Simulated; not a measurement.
## Charge state −1 of Mg_i (8-fold void) in MgS (Fm-3m)

Wanted: the geometry of Mg_i (8-fold void) at charge −1 in MgS (Fm-3m), and the states that it brings. We take a cell of 54 host atoms with 1 Mg put in.

Program: an electronic-structure code. Level of theory: plane-wave PAW DFT, PBEsol; relaxation and single points of a defect supercell at fixed charge in a uniform background. Results are calculated unless marked as measured.

## Step 1: Starting point

The cell holds 55 atoms: 28 Mg and 27 S. Its edges and angles: a = 10.992 Å, b = 10.992 Å, c = 10.992 Å, α = 60.0°, β = 60.0°, γ = 60.0°. It derives from MgS (space group Fm-3m). Nearest the centre at fractional (0.250, 0.250, 0.917): Mg55 at 0.00 Å, Mg25 at 2.24 Å, S2 at 2.24 Å, S12 at 2.24 Å, Mg19 at 2.24 Å, Mg7 at 2.24 Å, S24 at 2.24 Å, Mg29 at 2.24 Å. The cell carries charge −1.

Screening for the image-charge correction: ε∞ = 5.53, ε0 = 14.81, from a response run on this crystal (DFPT, PBEsol) at that run's own cell.

The cell's shortest repeat is 11.0 Å.

The total moment is held at 1 μB.

## Step 2: Relaxation, PBEsol

Random displacements of about 0.05 Å break the site symmetry at the start, so that the relaxation can reach a distorted minimum if there is one. Forces are taken at one point at (¼, ¼, ¼). The cell holds 1 electron more than the neutral one, with a uniform background that keeps it neutral on the whole. The electron count is odd, so at least one spin is unpaired; this run locks the moment at 1 μB.

Contents of qm1_M1.relax/input.yaml:

```yaml
crystal:
  lattice:
    - [0.0, 7.77285385, 7.77285385]
    - [7.77285385, 0.0, 7.77285385]
    - [7.77285385, 7.77285385, 0.0]
  atoms:
    - { symbol: Mg, position: [0.0, 0.0, 0.0] }
    - { symbol: S, position: [0.16666667, 0.16666667, 0.16666667] }
    - { symbol: Mg, position: [0.0, 0.0, 0.33333333] }
    - { symbol: S, position: [0.16666667, 0.16666667, 0.5] }
    - { symbol: Mg, position: [0.0, 0.0, 0.66666667] }
    - { symbol: S, position: [0.16666667, 0.16666667, 0.83333333] }
    - { symbol: Mg, position: [0.0, 0.33333333, 0.0] }
    - { symbol: S, position: [0.16666667, 0.5, 0.16666667] }
    - { symbol: Mg, position: [0.0, 0.33333333, 0.33333333] }
    - { symbol: S, position: [0.16666667, 0.5, 0.5] }
    - { symbol: Mg, position: [0.0, 0.33333333, 0.66666667] }
    - { symbol: S, position: [0.16666667, 0.5, 0.83333333] }
    - { symbol: Mg, position: [0.0, 0.66666667, 0.0] }
    - { symbol: S, position: [0.16666667, 0.83333333, 0.16666667] }
    - { symbol: Mg, position: [0.0, 0.66666667, 0.33333333] }
    - { symbol: S, position: [0.16666667, 0.83333333, 0.5] }
    - { symbol: Mg, position: [0.0, 0.66666667, 0.66666667] }
    - { symbol: S, position: [0.16666667, 0.83333333, 0.83333333] }
    - { symbol: Mg, position: [0.33333333, 0.0, 0.0] }
    - { symbol: S, position: [0.5, 0.16666667, 0.16666667] }
    - { symbol: Mg, position: [0.33333333, 0.0, 0.33333333] }
    - { symbol: S, position: [0.5, 0.16666667, 0.5] }
    - { symbol: Mg, position: [0.33333333, 0.0, 0.66666667] }
    - { symbol: S, position: [0.5, 0.16666667, 0.83333333] }
    - { symbol: Mg, position: [0.33333333, 0.33333333, 0.0] }
    - { symbol: S, position: [0.5, 0.5, 0.16666667] }
    - { symbol: Mg, position: [0.33333333, 0.33333333, 0.33333333] }
    - { symbol: S, position: [0.5, 0.5, 0.5] }
    - { symbol: Mg, position: [0.33333333, 0.33333333, 0.66666667] }
    - { symbol: S, position: [0.5, 0.5, 0.83333333] }
    - { symbol: Mg, position: [0.33333333, 0.66666667, 0.0] }
    - { symbol: S, position: [0.5, 0.83333333, 0.16666667] }
    - { symbol: Mg, position: [0.33333333, 0.66666667, 0.33333333] }
    - { symbol: S, position: [0.5, 0.83333333, 0.5] }
    - { symbol: Mg, position: [0.33333333, 0.66666667, 0.66666667] }
    - { symbol: S, position: [0.5, 0.83333333, 0.83333333] }
    - { symbol: Mg, position: [0.66666667, 0.0, 0.0] }
    - { symbol: S, position: [0.83333333, 0.16666667, 0.16666667] }
    - { symbol: Mg, position: [0.66666667, 0.0, 0.33333333] }
    - { symbol: S, position: [0.83333333, 0.16666667, 0.5] }
    - { symbol: Mg, position: [0.66666667, 0.0, 0.66666667] }
    - { symbol: S, position: [0.83333333, 0.16666667, 0.83333333] }
    - { symbol: Mg, position: [0.66666667, 0.33333333, 0.0] }
    - { symbol: S, position: [0.83333333, 0.5, 0.16666667] }
    - { symbol: Mg, position: [0.66666667, 0.33333333, 0.33333333] }
    - { symbol: S, position: [0.83333333, 0.5, 0.5] }
    - { symbol: Mg, position: [0.66666667, 0.33333333, 0.66666667] }
    - { symbol: S, position: [0.83333333, 0.5, 0.83333333] }
    - { symbol: Mg, position: [0.66666667, 0.66666667, 0.0] }
    - { symbol: S, position: [0.83333333, 0.83333333, 0.16666667] }
    - { symbol: Mg, position: [0.66666667, 0.66666667, 0.33333333] }
    - { symbol: S, position: [0.83333333, 0.83333333, 0.5] }
    - { symbol: Mg, position: [0.66666667, 0.66666667, 0.66666667] }
    - { symbol: S, position: [0.83333333, 0.83333333, 0.83333333] }
    - { symbol: Mg, position: [0.25, 0.25, 0.916667] }
  host:
    repeats: [3, 3, 3]
    atoms:
      - { symbol: Mg, position: [0.0, 0.0, 0.0] }
      - { symbol: S, position: [0.5, 0.5, 0.5] }
total_charge: -1
basis:
  ecutwfc: 420
  xc_grid: 2
hamiltonian:
  xc: pbesol
kpoints:
  mp_grid: { grid: [1, 1, 1], shift: [0.25, 0.25, 0.25] }
magnetization:
  spin_polarized: true
  initial_magnetization: 1
  spin_locking: { lock_magnetization: hard }
scf:
  occupations: { method: fixed }
  max_iter: 100
output:
  forces: true
  charged_corrections:
    epsilon: 5.53
    static_epsilon: 14.81
    defect_position: [0.25, 0.25, 0.916667]
relax:
  f_tol: 0.02
  max_steps: 80
  random_displacement: { amplitude: 0.05, seed: 3254 }
checkpoint:
  write: "../qm1_M1.relax.run"
  compress: false
  write_wavefunctions: true
  write_every: 100000
```

Run with:

```bash
$ dft run input.yaml --threads 4 --pin off --max-ram 7536MiB --backend cpu --events-out ev --progress --plain --runs-dir out
```

Numbers of over 12 decimals in the logs are rounded to 6 here.

Output:

```text
[... repeated set-up lines and file paths are left out, and long positions are rounded to six places ...]
Engine: dft, aarch64-unknown-linux-gnu
Pseudopotentials: kind: paw
Pseudopotential: Mg, paw, valence charge 10, recommended cutoff 420 eV (normal), Mg.paw
Pseudopotential: S, paw, valence charge 6, recommended cutoff 420 eV (normal), S.paw
Functional definition: PBEsol
  exchange = pbesol_x
  correlation = pbesol_c
Crystal: 55 atoms, lattice volume = 939.229 Å³
Basis set: ecut = 420 eV, 18197 PW (Γ), exchange–correlation on 150×150×150 points (8 copies of the dense FFT grid, shifted against one another)
Bands: 277, of which v1, the nominal top of the filled ones, is band 222 counted from 1 (221 counted from 0)
Symmetry: 1 space group operations
k-points: 1
Non-local potential: Mg, projectors of the file, l = 0: 3, l = 1: 2, l = 2: 1
Non-local potential: S, projectors of the file, l = 0: 2, l = 1: 2, l = 2: 2
PAW form: soft (Blöchl's): semilocal exchange-correlation on the pseudo side does not see the compensation charge
PAW frozen core: Mg, regenerated for the run's functional, and the local potential with it (the file was generated under x = pbe(κ = 0.804, μ = 0.219515), c = pbe(β = 0.066725))
PAW frozen core: S, regenerated for the run's functional, and the local potential with it (the file was generated under x = pbe(κ = 0.804, μ = 0.219515), c = pbe(β = 0.066725))
PAW one-centre angular grid: Mg, 110 points (default); XC on 64 Gauss nodes
PAW one-centre angular grid: S, 110 points (default); XC on 64 Gauss nodes
Initial density: superposition of atomic densities (chi_scale 0.1, normalization cell, long waves kept (reshape's long-wave potential 0.15 eV rms))
Starting moments: Σ|m| = 1 μB on 55 of 55 sites
Initial wavefunctions: pseudopotential atomic-orbital guess
Functional: x = pbesol(κ = 0.804, μ = 0.123457), c = pbesol(β = 0.046)
SCF iter   1: F=—  HF=-77489.852066 eV  |F-HF|=—  |Δ(HF+E_count)|=         —  Δρ=1.72e-2 (↑1.57e-2 ↓1.72e-2)  dr2=1.48e1  dr2_m=4.33e-2  M=1.000 μB ∫|m|=1.006 μB  β_m=0.30  ethr=3.10e-3  ⟨swp⟩=5.0  Hψ=1602  notcnv=0  defer=106
preconditioner: auto → Resta (q_TF=auto, 2.407 Å⁻¹)  ε∞=3.9  [insulator: Δε(μ)=0.030 eV  Ē_g=10.509 eV  n_scr=228 (ndim 8)  ℏωp=17.9 eV  f_vac=0.000  ε∞_Penn≈3.9]
spin=Collinear: Resta preconditioning applied to the charge; magnetization (m = ρ↑ − ρ↓) channel mixes plain (no charge-response kernel on spin).
SCF iter   2: F=—  HF=-77488.097233 eV  |F-HF|=—  |Δ(HF+E_count)|=    1.75e0  Δρ=1.22e-2 (↑1.10e-2 ↓1.22e-2)  dr2=6.03e0  dr2_m=2.01e-2  M=1.000 μB ∫|m|=1.067 μB  β_m=0.50  ethr=3.10e-3  ⟨swp⟩=3.0  Hψ=608  notcnv=0  defer=106
SCF iter   3: F=—  HF=-77487.957158 eV  |F-HF|=—  |Δ(HF+E_count)|=   1.40e-1  Δρ=5.88e-3 (↑5.67e-3 ↓5.88e-3)  dr2=2.45e0  dr2_m=4.03e-3  M=1.000 μB ∫|m|=1.096 μB  β_m=0.47  ethr=1.36e-3  ⟨swp⟩=4.0  Hψ=700  notcnv=0  defer=106
SCF iter   4: F=—  HF=-77487.809682 eV  |F-HF|=—  |Δ(HF+E_count)|=   1.47e-1  Δρ=3.38e-3 (↑3.38e-3 ↓3.33e-3)  dr2=9.64e-1  dr2_m=1.29e-3  M=1.000 μB ∫|m|=1.206 μB  β_m=0.74  ethr=5.54e-4  ⟨swp⟩=2.5  Hψ=601  notcnv=0  defer=106
SCF iter   5: F=—  HF=-77487.774616 eV  |F-HF|=—  |Δ(HF+E_count)|=   3.51e-2  Δρ=2.23e-3 (↑2.23e-3 ↓1.91e-3)  dr2=5.01e-1  dr2_m=2.27e-3  M=1.000 μB ∫|m|=1.571 μB  β_m=0.63  ethr=2.18e-4  ⟨swp⟩=3.0  Hψ=685  notcnv=0  defer=107
SCF iter   6: F=—  HF=-77487.735920 eV  |F-HF|=—  |Δ(HF+E_count)|=   3.87e-2  Δρ=1.42e-3 (↑1.42e-3 ↓1.01e-3)  dr2=1.32e-1  dr2_m=3.71e-3  M=1.000 μB ∫|m|=1.843 μB  β_m=0.82  ethr=1.13e-4  ⟨swp⟩=2.0  Hψ=461  notcnv=0  defer=107
SCF iter   7: F=—  HF=-77487.739516 eV  |F-HF|=—  |Δ(HF+E_count)|=   3.60e-3  Δρ=4.89e-4 (↑4.89e-4 ↓2.22e-4)  dr2=4.26e-3  dr2_m=8.85e-4  M=1.000 μB ∫|m|=2.014 μB  β_m=0.91  ethr=2.97e-5  ⟨swp⟩=3.0  Hψ=627  notcnv=0  defer=107
SCF iter   8: F=—  HF=-77487.741873 eV  |F-HF|=—  |Δ(HF+E_count)|=   2.36e-3  Δρ=1.39e-4 (↑1.34e-4 ↓1.39e-4)  dr2=5.89e-4  dr2_m=1.07e-4  M=1.000 μB ∫|m|=2.068 μB  β_m=0.87  ethr=9.61e-7  ⟨swp⟩=3.0  Hψ=969  notcnv=0  defer=107
SCF iter   9: F=—  HF=-77487.742333 eV  |F-HF|=—  |Δ(HF+E_count)|=   4.61e-4  Δρ=2.00e-4 (↑2.00e-4 ↓9.69e-5)  dr2=3.76e-4  dr2_m=1.81e-4  M=1.000 μB ∫|m|=2.076 μB  β_m=0.94  ethr=1.33e-7  ⟨swp⟩=3.0  Hψ=885  notcnv=0  defer=107
SCF iter  10: F=—  HF=-77487.744296 eV  |F-HF|=—  |Δ(HF+E_count)|=   1.96e-3  Δρ=2.88e-4 (↑2.88e-4 ↓1.86e-4)  dr2=5.31e-4  dr2_m=4.62e-4  M=1.000 μB ∫|m|=2.102 μB  β_m=0.57  ethr=8.50e-8  ⟨swp⟩=4.0  Hψ=1068  notcnv=0  defer=107
SCF iter  11: F=-77487.752988 eV  HF=-77487.750939 eV  |F-HF|=2.05e-3  |Δ(HF+E_count)|=   6.64e-3  Δρ=3.56e-4 (↑3.56e-4 ↓3.16e-4)  dr2=9.26e-4  dr2_m=9.05e-4  M=1.000 μB ∫|m|=2.185 μB  β_m=0.63  ethr=8.50e-8  ⟨swp⟩=4.0  Hψ=1127  notcnv=0  defer=107
SCF iter  12: F=-77487.760617 eV  HF=-77487.759953 eV  |F-HF|=6.63e-4  |Δ(HF+E_count)|=   9.01e-3  Δρ=2.84e-4 (↑2.80e-4 ↓2.84e-4)  dr2=1.44e-3  dr2_m=5.74e-4  M=1.000 μB ∫|m|=2.265 μB  β_m=0.99  ethr=8.50e-8  ⟨swp⟩=4.5  Hψ=1178  notcnv=0  defer=107
SCF iter  13: F=-77487.755754 eV  HF=-77487.753201 eV  |F-HF|=2.55e-3  |Δ(HF+E_count)|=   6.75e-3  Δρ=4.06e-4 (↑4.06e-4 ↓3.10e-4)  dr2=9.12e-4  dr2_m=1.05e-3  M=1.000 μB ∫|m|=2.174 μB  β_m=0.99  ethr=8.50e-8  ⟨swp⟩=4.5  Hψ=1176  notcnv=0  defer=107  recentre
SCF iter  14: F=-77487.764992 eV  HF=-77487.765180 eV  |F-HF|=1.88e-4  |Δ(HF+E_count)|=   1.20e-2  Δρ=8.03e-5 (↑6.92e-5 ↓8.03e-5)  dr2=3.31e-4  dr2_m=3.05e-5  M=1.000 μB ∫|m|=2.275 μB  β_m=0.93  ethr=8.50e-8  ⟨swp⟩=5.0  Hψ=1459  notcnv=0  defer=107
SCF iter  15: F=-77487.762969 eV  HF=-77487.761266 eV  |F-HF|=1.70e-3  |Δ(HF+E_count)|=   3.91e-3  Δρ=3.94e-4 (↑3.94e-4 ↓3.50e-4)  dr2=1.98e-3  dr2_m=1.05e-3  M=1.000 μB ∫|m|=2.313 μB  β_m=0.93  ethr=7.47e-8  ⟨swp⟩=4.5  Hψ=1188  notcnv=0  defer=107  recentre
SCF iter  16: F=-77487.764314 eV  HF=-77487.764088 eV  |F-HF|=2.26e-4  |Δ(HF+E_count)|=   2.82e-3  Δρ=1.73e-4 (↑1.73e-4 ↓1.43e-4)  dr2=4.23e-4  dr2_m=1.90e-4  M=1.000 μB ∫|m|=2.259 μB  β_m=0.93  ethr=7.47e-8  ⟨swp⟩=5.5  Hψ=1388  notcnv=0  defer=107  recentre
SCF iter  17: F=-77487.765376 eV  HF=-77487.765388 eV  |F-HF|=1.20e-5  |Δ(HF+E_count)|=   1.30e-3  Δρ=3.06e-5 (↑2.22e-5 ↓3.06e-5)  dr2=3.13e-5  dr2_m=4.35e-6  M=1.000 μB ∫|m|=2.272 μB  β_m=0.90  ethr=7.47e-8  ⟨swp⟩=4.0  Hψ=1171  notcnv=0  defer=107
SCF iter  18: F=-77487.765415 eV  HF=-77487.765413 eV  |F-HF|=2.72e-6  |Δ(HF+E_count)|=   2.46e-5  Δρ=1.99e-5 (↑1.99e-5 ↓1.49e-5)  dr2=5.40e-6  dr2_m=2.28e-6  M=1.000 μB ∫|m|=2.271 μB  β_m=0.95  ethr=2.26e-9  ⟨swp⟩=3.5  Hψ=1931  notcnv=0
SCF iter  19: F=-77487.765430 eV  HF=-77487.765431 eV  |F-HF|=5.33e-7  |Δ(HF+E_count)|=   1.81e-5  Δρ=7.34e-6 (↑7.34e-6 ↓6.57e-6)  dr2=1.75e-6  dr2_m=3.11e-7  M=1.000 μB ∫|m|=2.270 μB  β_m=0.97  ethr=1.22e-9  ⟨swp⟩=6.0  Hψ=1736  notcnv=0
SCF iter  20: F=-77487.765432 eV  HF=-77487.765432 eV  |F-HF|=3.21e-7  |Δ(HF+E_count)|=   1.27e-6  Δρ=3.19e-6 (↑3.19e-6 ↓2.51e-6)  dr2=5.47e-7  dr2_m=3.24e-8  M=1.000 μB ∫|m|=2.269 μB  ethr=3.94e-10  ⟨swp⟩=4.0  Hψ=1557  notcnv=0
at 2 of the mixer's solves, the last at iteration 11, it left a direction of its history that read negative out of its fit and stepped the other way along it
SCF 1 converged in 20 iterations: F = -77487.765432 eV  dr2 = 5.47e-7
  greatest PAW one-centre occupation: 1.001 electrons in one spin orbital (limit 2), on the Mg atom at site 54 (counted from 0), in its partial waves of l = 1
relax step   1: F+E_penalty+E_count = -77487.76543181 eV  Δ(F+E_penalty+E_count) = +0.000e0 eV  max|allowed force component| = 2.802e0 eV/Å  Δτ_max = 0.0000 Å  (20 SCF iters, dr2 threshold 1.00e-5 eV, accepted)
[... the SCF cycles and remarks between the steps are left out from here to the last step ...]
relax step   2: F+E_penalty+E_count = -77490.20264408 eV  Δ(F+E_penalty+E_count) = -2.437e0 eV  max|allowed force component| = 1.341e0 eV/Å  Δτ_max = 0.1881 Å  (6 SCF iters, dr2 threshold 1.00e-4 eV, accepted)
relax step   3: F+E_penalty+E_count = -77491.20063987 eV  Δ(F+E_penalty+E_count) = -9.980e-1 eV  max|allowed force component| = 2.825e-1 eV/Å  Δτ_max = 0.2000 Å  (6 SCF iters, dr2 threshold 1.00e-4 eV, accepted)
relax step   4: F+E_penalty+E_count = -77491.21053032 eV  Δ(F+E_penalty+E_count) = -9.890e-3 eV  max|allowed force component| = 2.318e-1 eV/Å  Δτ_max = 0.2000 Å  (9 SCF iters, dr2 threshold 4.99e-6 eV, accepted)
relax step   5: F+E_penalty+E_count = -77491.25079043 eV  Δ(F+E_penalty+E_count) = -4.026e-2 eV  max|allowed force component| = 1.574e-1 eV/Å  Δτ_max = 0.1101 Å  (7 SCF iters, dr2 threshold 3.36e-6 eV, accepted)
relax step   6: F+E_penalty+E_count = -77491.25045663 eV  Δ(F+E_penalty+E_count) = +3.338e-4 eV  max|allowed force component| = 1.332e-1 eV/Å  Δτ_max = 0.1382 Å  (7 SCF iters, dr2 threshold 1.14e-5 eV, rejected (line search))
relax step   7: F+E_penalty+E_count = -77491.26026497 eV  Δ(F+E_penalty+E_count) = -9.475e-3 eV  max|allowed force component| = 9.557e-2 eV/Å  Δτ_max = 0.0691 Å  (8 SCF iters, accepted)
relax step   8: F+E_penalty+E_count = -77491.26449902 eV  Δ(F+E_penalty+E_count) = -4.234e-3 eV  max|allowed force component| = 4.218e-2 eV/Å  Δτ_max = 0.0688 Å  (6 SCF iters, dr2 threshold 3.37e-6 eV, accepted)
relax step   9: F+E_penalty+E_count = -77491.26588699 eV  Δ(F+E_penalty+E_count) = -1.388e-3 eV  max|allowed force component| = 5.166e-2 eV/Å  Δτ_max = 0.0550 Å  (7 SCF iters, accepted)
relax step  10: F+E_penalty+E_count = -77491.26680493 eV  Δ(F+E_penalty+E_count) = -9.179e-4 eV  max|allowed force component| = 8.928e-3 eV/Å  Δτ_max = 0.0172 Å  (6 SCF iters, dr2 threshold 5.20e-7 eV, accepted)
iter 1 solved again at ethr=2.40e-12 eV; its pass at ethr=3.10e-3 eV (dr2=1.06e-8 eV) is discarded
SCF iter   1: F=—  HF=-77491.266805 eV  |F-HF|=—  |Δ(HF+E_count)|=         —  Δρ=4.92e-7 (↑4.33e-7 ↓4.92e-7)  dr2=1.06e-8  dr2_m=4.78e-10  M=1.000 μB ∫|m|=2.444 μB  β_m=0.30  ethr=2.40e-12  ⟨swp⟩=1.0  Hψ=1350  notcnv=0  defer=101
SCF iter   2: F=-77491.266805 eV  HF=-77491.266805 eV  |F-HF|=5.82e-10  |Δ(HF+E_count)|=  3.20e-10  Δρ=3.57e-7 (↑3.19e-7 ↓3.57e-7)  dr2=4.66e-9  dr2_m=2.43e-10  M=1.000 μB ∫|m|=2.444 μB  ethr=2.40e-12  ⟨swp⟩=2.0  Hψ=989  notcnv=0
SCF 11 converged in 2 iterations: F = -77491.266805 eV  dr2 = 4.66e-9
relax step  11: F+E_penalty+E_count = -77491.26680493 eV  Δ(F+E_penalty+E_count) = -3.289e-9 eV  max|allowed force component| = 8.927e-3 eV/Å  Δτ_max = 0.0000 Å  (2 SCF iters, accepted)
NSCF: frozen V_eff on 1 k-points
the band table was solved once a step of the walk had ended and its energy, with any forces and stress, was formed, with the checks that follow a solve (2300 applications of the Hamiltonian). They found nothing against the state; [...]
SCF converged after 2 iterations
Magnetization: 1.0000 μB (222.0000 up, 221.0000 down)
Absolute magnetization: 2.4507 μB (∫|ρ↑−ρ↓|, with the PAW one-centre terms)
Spin contamination: 0.9890 ħ² per cell (⟨S²⟩ above its minimum at these occupations)
Per-site moments (μB) at R_I (Å): [(0.023319, 1.059971), (0.00829593, 0.963856), (0.025248, 1.025414), [... 52 left out ...]
Free energy (F): -77491.266805 eV
Harris-Foulkes:  -77491.266805 eV  (|F-HF|=5.82e-10)
Internal energy: -77491.266805 eV  (E = F + TS)
E sigma→0 (E₀):  -77491.266805 eV
Fermi energy:    9.965537 (↑ 9.965537, ↓ 9.789042) eV
--- Per-component energies (eV) ---
  E_band       = -9083.056958
  E_kinetic    = 5120.786219
  E_local      = -46305.191769  (includes V_loc(G=0)·N_el)
  E_nonlocal   = 3458.126873
  E_hartree    = 16508.947268
  E_xc         = -3463.215756
  E_vxc        = -3486.457028  (∫ρ·V_xc dr)
  E_paw        = -23651.215044  (= ΣΔE_a)
  E_vpaw       = -888.215388  (= ΣTr[D̂ρ^β])
  E_aug_tail   = -0.000049  (compensation charges beyond the density's cutoff)
  E_ewald      = -29162.825322
  E_core_change = 3.320775  (= ΣΔE_core)
  E_smearing   = -0.000000  (= −TS)
  E_closure    = 0.000000  (closes the sum)
  E_deformation_potential = -13.922502  (in the stress; not in F)
  Σ components = -77491.266805   (vs F -77491.266805, Δ=0.00e0)
--- Forces (eV/Å), atoms counted from 1 ---
  atom   1  Mg     0.00071976    -0.00003711    -0.00217371
  atom   2  S      0.00471222     0.00565994    -0.00447168
  [... 3 atoms left out ...]
  atom   6  S     -0.00146889     0.00468196     0.00491280
  atom   7  Mg     0.00322215     0.00657758     0.00633874
  [... 1 atom left out ...]
  atom   9  Mg     0.00197660    -0.00237792     0.00304778
  [... 2 atoms left out ...]
  atom  12  S      0.00310624    -0.00259272     0.00486711
  [... 6 atoms left out ...]
  atom  19  Mg     0.00275544     0.00240330     0.00085031
  [... 4 atoms left out ...]
  atom  24  S      0.00094560    -0.00334357    -0.00492466
  atom  25  Mg     0.00065515    -0.00036150     0.00087176
  [... 3 atoms left out ...]
  atom  29  Mg     0.00196138     0.00036080     0.00238569
  [... 25 atoms left out ...]
  atom  55  Mg    -0.00268651    -0.00675898    -0.00648974
  max |Σ_I F_I| component: 5.33e-6 eV/Å
--- Charged-cell corrections in eV (Makov–Payne, q = -1.000 e, ε = 14.810) ---
  F (periodic)     = -77491.266805  (uncorrected; the corrections below are reported, never added to it)
  E_corr1          = +0.143378  (monopole, q²α_M/2εL)
  F Makov-Payne    = -77491.123427  (F + E_corr1; no measured alignment; for a localised charge, not one spread in a band: unchecked)
  no potential alignment in this run, which stands beside a crystal: run the host's input off dft write-host-input, and read the two finished runs by dft place-levels (neither reads a slab, a wire or a sheet, whose cell leaves a vacuum)
--- Band table (eV) ---
  k-point 0 ↑: bands = ["-67.7163", "-67.6988", "-67.6985", "-67.6937", [... 269 left out ...] "13.9770", "14.0647", "14.0814", "14.1338"]
  k-point 0 ↓: bands = ["-67.7174", "-67.7001", "-67.6942", "-67.6891", [... 269 left out ...] "14.0151", "14.0825", "14.1074", "14.1594"]
--- Relaxed structure (11 steps of the walk, 10 accepted, 0 SCFs on fresh bases) ---
  F+E_penalty+E_count = -77491.26680493 eV   max|allowed force component| = 8.927e-3 eV/Å
  atoms:
    - { symbol: Mg, position: [0.002006, 0.000337, -0.001794] }
    - { symbol: S, position: [0.165603, 0.152153, 0.185391] }
    [... 3 atoms left out ...]
    - { symbol: S, position: [0.170608, 0.162242, 0.828885] }
    - { symbol: Mg, position: [-0.053964, 0.350639, 0.016747] }
    [... 1 atom left out ...]
    - { symbol: Mg, position: [0.002395, 0.329995, 0.333113] }
    [... 2 atoms left out ...]
    - { symbol: S, position: [0.164825, 0.520165, 0.818419] }
    [... 6 atoms left out ...]
    - { symbol: Mg, position: [0.347702, -0.038637, 0.011926] }
    [... 4 atoms left out ...]
    - { symbol: S, position: [0.504918, 0.162890, 0.829634] }
    - { symbol: Mg, position: [0.354026, 0.349324, 0.015813] }
    [... 3 atoms left out ...]
    - { symbol: Mg, position: [0.347951, 0.345880, 0.626864] }
    [... 25 atoms left out ...]
    - { symbol: Mg, position: [0.239039, 0.261207, 0.926172] }
```

Run time: 4.8 min. Hardware: 4 threads of Arm Neoverse V1, shared host; peak memory 2.9 GiB; 19 min of CPU time.

Step by step:

| step | energy less that of the first step (eV) | largest force component (eV/Å) |
| --- | --- | --- |
| 1 | 0.0000 | 2.8019 |
| 2 | -2.4372 | 1.3406 |
| 3 | -3.4352 | 0.2825 |
| 4 | -3.4451 | 0.2318 |
| 5 | -3.4854 | 0.1574 |
| 6 | -3.4850 | 0.1332 |
| 7 | -3.4948 | 0.0956 |
| 8 | -3.4991 | 0.0422 |
| 9 | -3.5005 | 0.0517 |
| 10 | -3.5014 | 0.0089 |
| 11 | -3.5014 | 0.0089 |

Relaxation step 6 was tried and not accepted.

The atoms that moved most (Å, from the sites as typed, ahead of the random displacement, the mean shift of all atoms taken out):

| atom | dx | dy | dz | length |
| --- | --- | --- | --- | --- |
| Mg7 | 0.266 | -0.292 | -0.291 | 0.490 |
| Mg25 | 0.248 | 0.281 | 0.279 | 0.467 |
| Mg29 | -0.211 | -0.198 | 0.205 | 0.354 |
| Mg19 | -0.207 | 0.202 | -0.195 | 0.349 |
| S12 | 0.042 | -0.133 | 0.136 | 0.194 |
| S2 | 0.034 | 0.135 | -0.127 | 0.189 |
| Mg55 | 0.162 | -0.014 | -0.004 | 0.163 |
| S48 | -0.002 | -0.087 | -0.003 | 0.087 |

The largest force component ends at 0.0089 eV/Å, within the tolerance of 0.02 eV/Å. The energy fell by 3.50 eV, counted from the randomly displaced start.

Neighbours of Mg55 at the end:

| atom | distance (Å) |
| --- | --- |
| S12 | 2.333 |
| S2 | 2.337 |
| S6 | 2.383 |
| S24 | 2.392 |
| Mg25 | 2.633 |
| Mg7 | 2.634 |
| Mg29 | 2.690 |
| Mg19 | 2.695 |

(Continued in part 2 of 2.)

[Logs are printed without paths, hosts, clocks, repeated set-up lines and the standing remarks that a program may print on its own settings, such as how far it seeks lower states.]

[Hosts, paths, dates, database ids (printed as entryN), source tags and the programs' standing remarks are cut or masked in the printed files.]

[A defect's name tells the site on which it was built; relaxed atoms can leave that site.]

[For some hosts the program warned that the k-mesh of the response run may be too coarse for force constants and the static dielectric constant; such warnings are not shown here.]
